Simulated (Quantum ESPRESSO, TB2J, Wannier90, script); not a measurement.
# TB2J couplings of LiTiTe2 against self-consistent energies, part 2 of 2

Aim: exchange couplings of LiTiTe2 from a Wannier model, and a test of them on the energies of other orders.

Quantum ESPRESSO, Wannier90 and TB2J; PBE, plane waves, collinear spins.

So far. Step 2 (The magnetic state): The run ends ferromagnetic, in the typed pattern. Step 5 (Another try): Every frozen state needs a function of its own, and at some k-point this window holds more states than there are functions. The top of the frozen window has to come down.

## (8) Couplings by TB2J, mesh 7×7×5

TB2J builds Green's functions from the two spin models and rotates the on-site exchange splitting of each magnetic atom.

Command:

```sh
$ OMP_NUM_THREADS=1 wann2J.py --posfile POSCAR --efermi 9.5914 --kmesh 7 7 5 --elements Ti --prefix_up w_up --prefix_down w_dn --emin -13.6 --nz 60 --rcut 8 --np 1 --output_path TB2J_results > tb2j.out
```

Numbers of over 12 decimals in the logs are rounded to 6 here.

The log of the run:

```text
TB2J version 0.9.22
Copyright (C) 2018-2026  TB2J group.
This software is distributed with the 2-Clause BSD License, without any warranty. For more details, see the LICENSE file delivered with this software.
Reading atomic structure from file ./POSCAR.
Reading Wannier90 hamiltonian: spin up.
Reading Wannier90 hamiltonian: spin down.
Starting to calculate exchange.
Using CPU for calculation.
starting to prepare eigenvalues and eigenvectors for 245 k-points...
Finished preparing eigenvalues and eigenvectors. Time taken: 0.06 seconds
starting to prepare eigenvalues and eigenvectors for 245 k-points...
Finished preparing eigenvalues and eigenvectors. Time taken: 0.10 seconds
A gap is found at -12.940514, set emin to it.
Green's function Calculation started.
All calculation finished. The results are in TB2J_results directory.
```

The job ended after 4.3 s (1 MPI rank of Arm Neoverse V2, shared host).

The first shells (meV; mean, least and largest); the sums below use all pairs:

```csv
pair,distance (Å),pairs,mean,least,largest
Ti-Ti,4.002,6,6.89,6.54,7.55
Ti-Ti,6.879,2,0.734,0.734,0.734
Ti-Ti,6.932,6,-0.507,-0.562,-0.447
```

A run on the coarser mesh 5×5×3 gave 6.71 meV for the first shell, close to this value; farther shells can move more.

## (9) Order with parallel moments +

Each order is converged on its own, with no rigid moments, to test what the couplings predict.

order.in reads:

```
&control
  calculation = 'scf', prefix = 'w', outdir = './tmp', pseudo_dir = './pseudo'
/
&system
  ibrav = 0, nat = 4, ntyp = 3
  ecutwfc = 71
  occupations = 'smearing', smearing = 'fd', degauss = 0.003675
  nspin = 2
  starting_magnetization(2) = 0.125
/
&electrons
  conv_thr = 1e-07, mixing_beta = 0.25, mixing_mode = 'local-TF', electron_maxstep = 100
/
CELL_PARAMETERS angstrom
 4.00214553 0.00000000 0.00000000
 -2.00107277 3.46595970 0.00000000
 0.00000000 0.00000000 6.87854798
ATOMIC_SPECIES
 Li 1.0 Li.upf
 Ti 1.0 Ti.upf
 Te 1.0 Te.upf
ATOMIC_POSITIONS crystal
 Li 0.00000000 0.00000000 0.50000000
 Ti 0.00000000 0.00000000 0.00000000
 Te 0.33333333 0.66666667 0.23863635
 Te 0.66666667 0.33333333 0.76136365
K_POINTS automatic
 9 9 5 0 0 0
```

Command:

```sh
$ OMP_NUM_THREADS=1 mpirun -n 4 pw.x -nk 4 -in order.in > order.out
```

The log of the run:

```text
[excerpt: banner, timings and solver notes left out]
[banner, memory and clock lines left out]
     bravais-lattice index     =            0
     lattice parameter (alat)  =       7.5630  a.u.
     unit-cell volume          =     643.8871 (a.u.)^3
     number of atoms/cell      =            4
     number of atomic types    =            3
     number of electrons       =        47.00
[...]
xc contribution           =    -119.46252865 Ry
     ewald contribution        =    -312.18284162 Ry
     total magnetization       =     0.94 Bohr mag/cell
     absolute magnetization    =     1.19 Bohr mag/cell
     convergence has been achieved in  10 iterations
     XML data file, charge density, pseudopotentials, collected wavefunctions
                                        0.00s GPU  (    1107 calls)
                                        0.00s GPU  (    1107 calls)
[key lines of the parts left out:]
!    total energy              =    -552.79857548 Ry
the Fermi energy is     9.6285 ev
```

Wall time 76 s (4 MPI ranks).

The typed signs were kept, and the largest moment is 0.83 μB.

## (10) Order antiferro q=(0,1/2,0) +−

The next order is run with the same settings on a mesh of roughly like spacing.

order.in reads:

```
&control
  calculation = 'scf', prefix = 'w', outdir = './tmp', pseudo_dir = './pseudo'
/
&system
  ibrav = 0, nat = 8, ntyp = 4
  ecutwfc = 71
  occupations = 'smearing', smearing = 'fd', degauss = 0.003675
  nspin = 2
  starting_magnetization(2) = 0.125
  starting_magnetization(3) = -0.125
/
&electrons
  conv_thr = 1e-07, mixing_beta = 0.25, mixing_mode = 'local-TF', electron_maxstep = 100
/
CELL_PARAMETERS angstrom
 4.00214553 0.00000000 0.00000000
 -4.00214553 6.93191940 0.00000000
 0.00000000 0.00000000 6.87854798
ATOMIC_SPECIES
 Li 1.0 Li.upf
 Ti1 1.0 Ti.upf
 Ti2 1.0 Ti.upf
 Te 1.0 Te.upf
ATOMIC_POSITIONS crystal
 Li 0.00000000 0.00000000 0.50000000
 Li 0.00000000 0.50000000 0.50000000
 Ti1 0.00000000 0.00000000 0.00000000
 Ti2 0.00000000 0.50000000 0.00000000
 Te 0.33333333 0.33333334 0.23863635
 Te 0.33333333 0.83333333 0.23863635
 Te 0.66666667 0.16666666 0.76136365
 Te 0.66666667 0.66666667 0.76136365
K_POINTS automatic
 10 5 5 0 0 0
```

The log of the run:

```text
[excerpt: banner, timings and solver notes left out]
[banner, memory and clock lines left out]
     bravais-lattice index     =            0
     lattice parameter (alat)  =       7.5630  a.u.
     unit-cell volume          =    1287.7743 (a.u.)^3
     number of atoms/cell      =            8
     number of atomic types    =            4
     number of electrons       =        94.00
[...]
xc contribution           =    -238.88921262 Ry
     ewald contribution        =    -624.36568324 Ry
     total magnetization       =     0.00 Bohr mag/cell
     absolute magnetization    =     1.50 Bohr mag/cell
     convergence has been achieved in  15 iterations
     XML data file, charge density, pseudopotentials, collected wavefunctions
                                        0.00s GPU  (    2684 calls)
                                        0.00s GPU  (    2684 calls)
[key lines of the parts left out:]
!    total energy              =   -1105.59156352 Ry
the Fermi energy is     9.5880 ev
```

Elapsed: 13 min, on 4 MPI ranks; 51 min of CPU time.

The typed signs were kept, and the largest moment is 0.57 μB.

## (11) The test

With E = −Σ J e·e over ordered pairs, the couplings give each order's energy by summing J times the product of the signs. Wavevectors q are fractions of the reciprocal vectors of the primitive cell. Both columns are counted from the first order, in meV a magnetic atom.

| order | largest moment (μB) | self-consistent | from the couplings |
| --- | --- | --- | --- |
| ferro + | 0.83 | 0.0 | 0.0 |
| antiferro q=(0,1/2,0) +− | 0.57 | 38.0 | 49.9 |

## (12) Results

- energy of antiferro q=(0,1/2,0) +− above the first order: 38.0 meV self-consistent, 49.9 meV from the couplings

What this shows: For antiferro q=(0,1/2,0) +− the couplings predict 49.9 meV and the self-consistent runs give 38.0 meV, a ratio of 1.31. The moment changes from 0.83 to 0.57 μB, so the two orders aren't linked by a rigid rotation alone. Of the orders run, ferro + lies lowest. Bonds that symmetry makes equal differ by up to 13 % of the largest coupling, so the Wannier model or TB2J's handling of it breaks the symmetry, and the couplings are unreliable; the predicted energies can change with the choice among symmetry-equal directions of an order. The couplings reach to 8.0 Å, describe small rotations about one state, and rest on the on-site splitting alone; TB2J also has known faults with misplaced Wannier centres. Other orders than these were not tried. The cell comes from a database of computed structures and need not be a phase that has been made.

[Logs and program files are shortened in this print: banners, set-up blocks, solver, clock and traceback lines can be left out without a mark of their own.]

[Logs are printed without paths, hosts, clocks, repeated set-up lines and the standing remarks that a program may print on its own settings, such as how far it seeks lower states.]

[Hosts, paths, dates, database ids (printed as entryN), source tags and the programs' standing remarks are cut or masked in the printed files.]

[Where a cell is said to come from a database of computed structures, the database is the Materials Project.]

[Lattice constants of own cells that a recipe calls measured were typed without a cited source.]

[This study's Quantum ESPRESSO runs used version 7.5.]
